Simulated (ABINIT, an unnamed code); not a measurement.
# ZnCl2 (P4_2/nmc): one start, several treatments of the self-energy

Wanted: the gap of ZnCl2 (P4_2/nmc) under several approximations, with cost.

Main program and level: ABINIT 10.8.3; LDA and many-body steps on it, plane waves.

The database entry behind the starting cell has ideal inner coordinates that were not refined, so it need not match the best structure at ambient conditions.

## Step 1: The starting structure

It takes space group P4_2/nmc (No. 137, tetragonal). Conventional cell: a = 3.700 Å, b = 3.700 Å, c = 10.670 Å, α = 90.00°, β = 90.00°, γ = 90.00°. Nearest to Zn lie 4 Cl at 2.28 Å. Nearest to Cl lie 2 Zn at 2.28 Å. Farther neighbours and most contacts between anions are not listed.

Coordinates:

```cif
data_structure
_symmetry_space_group_name_H-M 'P4_2/nmc:1'
_symmetry_Int_Tables_number 137
_cell_length_a 3.7000
_cell_length_b 3.7000
_cell_length_c 10.6700
_cell_angle_alpha 90.000
_cell_angle_beta 90.000
_cell_angle_gamma 90.000
_cell_volume 146.07
loop_
_atom_site_label
_atom_site_type_symbol
_atom_site_symmetry_multiplicity
_atom_site_Wyckoff_symbol
_atom_site_fract_x
_atom_site_fract_y
_atom_site_fract_z
_atom_site_occupancy
Zn1 Zn 2 a 0.00000 0.00000 0.00000 1
Cl1 Cl 4 d 0.00000 0.50000 0.12500 1
```

The cell and positions come from the Crystallography Open Database and are kept as given unless a step says otherwise.

## Step 2: Empty states on the mesh, 4×4×1 mesh, 516 bands

This step: ABINIT 10.8.3; DFT, LDA, plane waves, norm-conserving pseudopotentials.

The sums over transitions need many empty states on a uniform mesh; this step solves for them.

Input file run.abi:

```
acell 3*1.0 Angstrom
rprim 
  3.700000000000 0.000000000000 0.000000000000
  0.000000000000 3.700000000000 0.000000000000
  0.000000000000 0.000000000000 10.670000000000
ntypat 2
znucl 30 17
natom 6
typat 1 1 2 2 2 2
xred 
  0.000000000000 0.000000000000 0.000000000000
  0.500000000000 0.500000000000 0.500000000000
  0.000000000000 0.500000000000 0.125000000000
  0.000000000000 0.500000000000 0.625000000000
  0.500000000000 0.000000000000 0.375000000000
  0.500000000000 0.000000000000 0.875000000000
pp_dirpath "pseudos"
pseudos "Zn.upf, Cl.upf"
ecut 30
ngkpt 4 4 1
nshiftk 1
shiftk 0 0 0
kptopt 1
chksymbreak 0
iscf -2
irdden 1
istwfk *1
nband 516
nbdbuf 46
tolwfr 1e-09
nstep 60
prtvol 0
indata_prefix "in"
outdata_prefix "out"
tmpdata_prefix "tmp"
```

Launch:

```bash
$ OMP_NUM_THREADS=1 mpirun -n 4 abinit run.abi > log
```

Numbers of over 12 decimals in the logs are rounded to 6 here.

The log of the run:

```text
.Version 10.8.3 of ABINIT. v10.8.2 released Aug 2026.

 Symmetries : space group P4_2/n m c (#137); Bravais tP (primitive tetrag.)
[... echo of the input left out ...]
== DATASET  1 ==================================================================
-   mpi_nproc: 4, omp_nthreads: 1 (-1 if OMP is not activated)

--- !DatasetInfo
iteration_state: {dtset: 1, }
dimensions: {natom: 6, nkpt: 6, mband: 516, nsppol: 1, nspinor: 1, nspden: 1, mpw: 7785, }
cutoff_energies: {ecut:  30.0, pawecutdg:  -1.0, }
[...]
4.31269    4.32118    4.32446    4.32446    4.32611    4.35697    4.37161    4.40246
   4.41108    4.41108    4.41498    4.46569    4.47196    4.47913    4.48273    4.48549
   4.48789    4.50314    4.51827    4.52059
 prteigrs : prtvol=0 or 1, do not print more k-points.

== END DATASET(S) ==============================================================
================================================================================

 -outvars: echo values of variables after computation  --------
            nband         516
             nkpt           6
          spgroup         137
 [... the other variables as echoed above ...]

 Calculation completed.
```

Elapsed: 27 min, on 4 MPI ranks of Intel Xeon Platinum 8259CL at 2.50GHz (Skylake/Cascade Lake), shared host; peak memory 0.75 GiB.

This step gave:

* gap: 3.511 eV
* k of the valence top: 0, 0, 0
* k of the conduction bottom: 0, 0, 0
* least direct gap: 3.511 eV
* k points computed: 6
* lowest point of the top converged band, above the valence top: 114.1518 eV

On this mesh the gap is 3.511 eV.

The density comes from a self-consistent run that is not shown.

## Step 3: Screening, 4×4×1 mesh, 211 bands, screening to 141.5 eV

The RPA dielectric matrix is built and inverted for each q.

This step: RPA screening on LDA, plane waves, norm-conserving pseudopotentials.

Changes to run.abi since step 2:

```diff
@@ -24,10 +24,11 @@
 chksymbreak 0
-iscf -2
-irdden 1
 istwfk *1
-nband 516
-nbdbuf 46
-tolwfr 1e-09
-nstep 60
-prtvol 0
+occopt 1
+irdwfk 1
+optdriver 3
+nband 211
+ecuteps 5.2
+inclvkb 2
+awtr 1
+symchi 1
 indata_prefix "in"
```

The log of the run:

```text
.Version 10.8.3 of ABINIT. v10.8.2 released Aug 2026.

 Symmetries : space group P4_2/n m c (#137); Bravais tP (primitive tetrag.)
[... echo of the input left out ...]
== DATASET  1 ==================================================================
-   mpi_nproc: 4, omp_nthreads: 1 (-1 if OMP is not activated)

--- !DatasetInfo
iteration_state: {dtset: 1, }
dimensions: {natom: 6, nkpt: 6, mband: 211, nsppol: 1, nspinor: 1, nspden: 1, mpw: 7785, }
cutoff_energies: {ecut:  30.0, pawecutdg:  -1.0, }
electrons: {nelect:   6.80000000E+01, charge:   0.00000000E+00, occopt:   1.00000000E+00, tsmear:   1.00000000E-02, }

 SCREENING: Calculation of the susceptibility and dielectric matrices

 Based on a program developped by R.W. Godby, V. Olevano, G. Onida, and L. Reining.
 Incorporated in ABINIT by V. Olevano, G.-M. Rignanese, and M. Torrent.
.Using double precision arithmetic ; gwpc =  8

[... cell and pseudopotentials left out ...]
--------------------------------------------------------------------------------

 ==== K-mesh for the wavefunctions ====
 Number of points in the irreducible wedge :     6
[... list of points left out ...]
 Together with 16 symmetry operations and time-reversal symmetry
 yields    16 points in the full Brillouin Zone.

 ==== Q-mesh for the screening function ====
 Number of points in the irreducible wedge :     6
[... list of points left out ...]
 Together with 16 symmetry operations and time-reversal symmetry
 yields    16 points in the full Brillouin Zone.

 setmesh: FFT mesh size selected  =    32x   32x   80
          total number of points  =        81920

 vcoul_init : cutoff-mode = AUXILIARY_FUNCTION
 q-points for optical limit:   1
     1)      0.000010    0.000020    0.000030

- screening: taking advantage of time-reversal symmetry
- Maximum band index for partially occupied states nbvw = 34
- Remaining bands to be divided among processors   nbcw = 177
- Number of bands treated by each node ~44

 Number of electrons calculated from density =   68.0000; Expected =   68.0000
 average of density, n =  0.068983
 r_s =    1.5126
 omega_plasma =   25.3354 [eV]

 calculating chi0 at frequencies [eV] :
  1    0.000000E+00    0.000000E+00
  2    0.000000E+00    2.533540E+01

--------------------------------------------------------------------------------
  q-point number  1        q = ( 0.000000, 0.000000, 0.000000) [r.l.u.]
--------------------------------------------------------------------------------
[... chi0 elements left out ...]
 For q-point:  0.000010 0.000020 0.000030
  dielectric constant =   3.2905
  dielectric constant without local fields =   3.8222

  Average fulfillment of the sum rule on Im[epsilon] for q-point    1 :     48.13  [%]
[... wings left out ...]
  q-point number  2        q = ( 0.250000, 0.000000, 0.000000) [r.l.u.]
--------------------------------------------------------------------------------
[... chi0 elements left out ...]
  Average fulfillment of the sum rule on Im[epsilon] for q-point    2 :     49.78  [%]

 [... 4 further q-points ...]
```

It took 12 min on 4 MPI ranks; peak memory 3.1 GiB; 48 min of CPU time.

Numbers from this step:

```yaml
eps_infinity_with_local_fields_on_this_mesh_along_the_program_s_q_direction: 3.291
the_same_without_local_fields: 3.822
plasma_frequency: 25.34 eV
plane_waves_in_the_screening_matrix: 545
```

Local fields lower ε∞ by 14 %. On a Γ-centred mesh this coarse the value itself is usually too large, while a short band sum pulls it down.

## Step 4: G0W0, Godby-Needs plasmon pole

The self-energy is evaluated for the states that the input lists, and the levels follow from it, in one-shot runs by the linearised quasiparticle equation.

This step: G0W0 on LDA, plane waves, norm-conserving pseudopotentials.

Changes to run.abi since step 3:

```diff
@@ -27,8 +27,15 @@
 irdwfk 1
-optdriver 3
+optdriver 4
 nband 211
+gwcalctyp 0
+ecutsigx 30
+symsigma 1
+nkptgw 1
+kptgw 
+  0.0000000000 0.0000000000 0.0000000000
+bdgw 
+  33 36
 ecuteps 5.2
-inclvkb 2
-awtr 1
-symchi 1
+irdscr 1
+ppmodel 1
 indata_prefix "in"
```

The log of the run:

```text
.Version 10.8.3 of ABINIT. v10.8.2 released Aug 2026.

 Symmetries : space group P4_2/n m c (#137); Bravais tP (primitive tetrag.)
[... echo of the input left out ...]
== DATASET  1 ==================================================================
-   mpi_nproc: 4, omp_nthreads: 1 (-1 if OMP is not activated)

--- !DatasetInfo
iteration_state: {dtset: 1, }
dimensions: {natom: 6, nkpt: 6, mband: 211, nsppol: 1, nspinor: 1, nspden: 1, mpw: 7785, }
cutoff_energies: {ecut:  30.0, pawecutdg:  -1.0, }
electrons: {nelect:   6.80000000E+01, charge:   0.00000000E+00, occopt:   1.00000000E+00, tsmear:   1.00000000E-02, }

 SIGMA: Calculation of the GW corrections

 Based on a program developped by R.W. Godby, V. Olevano, G. Onida, and L. Reining.
 Incorporated in ABINIT by V. Olevano, G.-M. Rignanese, and M. Torrent.
.Using double precision arithmetic ; gwpc =  8

[... cell and pseudopotentials left out ...]
--------------------------------------------------------------------------------

 ==== K-mesh for the wavefunctions ====
 Number of points in the irreducible wedge :     6
[... list of points left out ...]
 Together with 16 symmetry operations and time-reversal symmetry
 yields    16 points in the full Brillouin Zone.

 ==== Q-mesh for screening function ====
 Number of points in the irreducible wedge :     6
[... list of points left out ...]
 Together with 16 symmetry operations and time-reversal symmetry
 yields    16 points in the full Brillouin Zone.

 vcoul_init : cutoff-mode = AUXILIARY_FUNCTION
 q-points for optical limit:   1
     1)      0.000010    0.000020    0.000030
 setmesh: FFT mesh size selected  =    36x   36x  100
          total number of points  =       129600

 Number of electrons calculated from density =   68.0000; Expected =   68.0000
 average of density, n =  0.068983
 r_s =    1.5126
 omega_plasma =   25.3354 [eV]

 === KS Band Gaps ===
  >>>> For spin  1
   Minimum direct gap =   3.5111 [eV], located at k-point      :   0.0000  0.0000  0.0000
   Fundamental gap    =   3.5111 [eV], Top of valence bands at :   0.0000  0.0000  0.0000
                                       Bottom of conduction at :   0.0000  0.0000  0.0000
 SIGMA fundamental parameters:
 PLASMON POLE MODEL  1
 number of plane-waves for SigmaX                 7785
 number of plane-waves for SigmaC and W            545
 number of plane-waves for wavefunctions          7785
 number of bands                                   211
 number of independent spin polarizations            1
 number of spinorial components                      1
 number of k-points in IBZ                           6
 number of q-points in IBZ                           6
 number of symmetry operations                      16
 number of k-points in BZ                           16
 number of q-points in BZ                           16
 number of frequencies for dSigma/dE                 9
 frequency step for dSigma/dE [eV]                0.25
 number of omega for Sigma on real axis              0
 max omega for Sigma on real axis  [eV]           0.00
 zcut for avoiding poles [eV]                     0.10

 EPSILON^-1 parameters (SCR file):
 dimension of the eps^-1 matrix on file            545
 dimension of the eps^-1 matrix used               545
 number of plane-waves for wavefunctions          7785
 number of bands                                   211
 number of q-points in IBZ                           6
 number of frequencies                               2
 number of real frequencies                          1
 number of imag frequencies                          1

 matrix elements of self-energy operator (all in [eV])

 Perturbative Calculation

--- !SelfEnergy_ee
iteration_state: {dtset: 1, }
kpoint     : [   0.000,    0.000,    0.000, ]
spin       : 1
KS_gap     :    3.511
QP_gap     :    6.204
Delta_QP_KS:    2.693
data: !SigmaeeData |
     Band     E0 <VxcDFT>   SigX SigC(E0)      Z dSigC/dE  Sig(E)    E-E0       E
       33  -0.041 -16.194 -20.787   2.777   0.795  -0.258 -17.638  -1.444  -1.484
       34  -0.041 -16.194 -20.787   2.777   0.795  -0.258 -17.638  -1.444  -1.484
       35   3.471 -11.669  -6.931  -3.241   0.835  -0.198 -10.419   1.250   4.720
       36   4.779 -13.616  -8.602  -3.304   0.823  -0.215 -12.209   1.407   6.186

== END DATASET(S) ==============================================================
================================================================================

 -outvars: echo values of variables after computation  --------
           etotal      0.0000000000E+00
            nband         211
             nkpt           6
          spgroup         137
 [... the other variables as echoed above ...]

 Calculation completed.
```

It took 52 s on 4 MPI ranks; peak memory 2.6 GiB.

Numbers from this step:

```yaml
g0w0_gap_on_the_points_computed: 6.204 eV
starting_gap_on_the_mesh: 3.511 eV
k_of_the_valence_top: 0, 0, 0
k_of_the_conduction_bottom: 0, 0, 0
z_at_the_valence_top: 0.795
z_at_the_conduction_bottom: 0.835
least_direct_g0w0_gap_on_the_computed_points: 6.204 eV
```

The gap on the mesh goes from 3.51 eV to 6.20 eV, a correction of +2.69 eV.

## Step 5: G0W0, von der Linden-Horsch plasmon pole

Changes to run.abi since step 4:

```diff
@@ -39,3 +39,3 @@
 irdscr 1
-ppmodel 1
+ppmodel 3
 indata_prefix "in"
```

The log of the run:

```text
.Version 10.8.3 of ABINIT. v10.8.2 released Aug 2026.

 Symmetries : space group P4_2/n m c (#137); Bravais tP (primitive tetrag.)
[... echo of the input left out ...]
== DATASET  1 ==================================================================
-   mpi_nproc: 4, omp_nthreads: 1 (-1 if OMP is not activated)

--- !DatasetInfo
iteration_state: {dtset: 1, }
dimensions: {natom: 6, nkpt: 6, mband: 211, nsppol: 1, nspinor: 1, nspden: 1, mpw: 7785, }
cutoff_energies: {ecut:  30.0, pawecutdg:  -1.0, }
electrons: {nelect:   6.80000000E+01, charge:   0.00000000E+00, occopt:   1.00000000E+00, tsmear:   1.00000000E-02, }

 SIGMA: Calculation of the GW corrections

 Based on a program developped by R.W. Godby, V. Olevano, G. Onida, and L. Reining.
 Incorporated in ABINIT by V. Olevano, G.-M. Rignanese, and M. Torrent.
.Using double precision arithmetic ; gwpc =  8

[... cell and pseudopotentials left out ...]
--------------------------------------------------------------------------------

 ==== K-mesh for the wavefunctions ====
 Number of points in the irreducible wedge :     6
[... list of points left out ...]
 Together with 16 symmetry operations and time-reversal symmetry
 yields    16 points in the full Brillouin Zone.

 ==== Q-mesh for screening function ====
 Number of points in the irreducible wedge :     6
[... list of points left out ...]
 Together with 16 symmetry operations and time-reversal symmetry
 yields    16 points in the full Brillouin Zone.

 vcoul_init : cutoff-mode = AUXILIARY_FUNCTION
 q-points for optical limit:   1
     1)      0.000010    0.000020    0.000030
 setmesh: FFT mesh size selected  =    36x   36x  100
          total number of points  =       129600

 Number of electrons calculated from density =   68.0000; Expected =   68.0000
[...]
number of k-points in IBZ                           6
 number of q-points in IBZ                           6
 number of symmetry operations                      16
 number of k-points in BZ                           16
 number of q-points in BZ                           16
 number of frequencies for dSigma/dE                 9
 frequency step for dSigma/dE [eV]                0.25
 number of omega for Sigma on real axis              0
 max omega for Sigma on real axis  [eV]           0.00
 zcut for avoiding poles [eV]                     0.10

 EPSILON^-1 parameters (SCR file):
 dimension of the eps^-1 matrix on file            545
 dimension of the eps^-1 matrix used               545
 number of plane-waves for wavefunctions          7785
 number of bands                                   211
 number of q-points in IBZ                           6
 number of frequencies                               2
 number of real frequencies                          1
 number of imag frequencies                          1

 matrix elements of self-energy operator (all in [eV])

 Perturbative Calculation

--- !SelfEnergy_ee
iteration_state: {dtset: 1, }
kpoint     : [   0.000,    0.000,    0.000, ]
spin       : 1
KS_gap     :    3.511
QP_gap     :    6.355
Delta_QP_KS:    2.844
data: !SigmaeeData |
     Band     E0 <VxcDFT>   SigX SigC(E0)      Z dSigC/dE  Sig(E)    E-E0       E
       33  -0.041 -16.194 -20.787   2.462   0.863  -0.159 -18.032  -1.838  -1.879
       34  -0.041 -16.194 -20.787   2.462   0.863  -0.159 -18.032  -1.838  -1.879
       35   3.471 -11.669  -6.931  -3.611   0.892  -0.121 -10.663   1.005   4.476
       36   4.779 -13.616  -8.602  -3.618   0.883  -0.132 -12.383   1.233   6.013

== END DATASET(S) ==============================================================
================================================================================

 -outvars: echo values of variables after computation  --------
           etotal      0.0000000000E+00
            nband         211
             nkpt           6
          spgroup         137
 [... the other variables as echoed above ...]

 Calculation completed.
```

Run time: 54 s. Hardware: 4 MPI ranks; peak memory 2.3 GiB; 3.6 min of CPU time.

Numbers from this step:

```yaml
g0w0_gap_on_the_points_computed: 6.355 eV
starting_gap_on_the_mesh: 3.511 eV
k_of_the_valence_top: 0, 0, 0
k_of_the_conduction_bottom: 0, 0, 0
z_at_the_valence_top: 0.863
z_at_the_conduction_bottom: 0.892
least_direct_g0w0_gap_on_the_computed_points: 6.355 eV
```

Against G0W0 in ABINIT (4×4×1 mesh, 211 bands, screening to 141.5 eV, Godby-Needs plasmon pole), the gap moves by +0.151 eV.

(Continued in part 2 of 2.)

[Paths, hosts, dates, memory and timing lines, banners, echoed tables and standing remarks are left out of the program output.]

[Logs are printed without paths, hosts, clocks, repeated set-up lines and the standing remarks that a program may print on its own settings, such as how far it seeks lower states.]

[Runs of the session that timed out or met a known fault of the program may be left out.]

[Hosts, paths, dates, database ids (printed as entryN), source tags and the programs' standing remarks are cut or masked in the printed files.]

[G0W0 gaps are taken among the corrected bands and points alone; a level outside them can change the order at an edge.]

[Where the unnamed code stands beside ABINIT at settings called matched, ABINIT's density can come from a denser mesh and the files from another edition; pairs whose starting gaps differed by over 0.03 eV were left out, so agreement reads better than it is.]
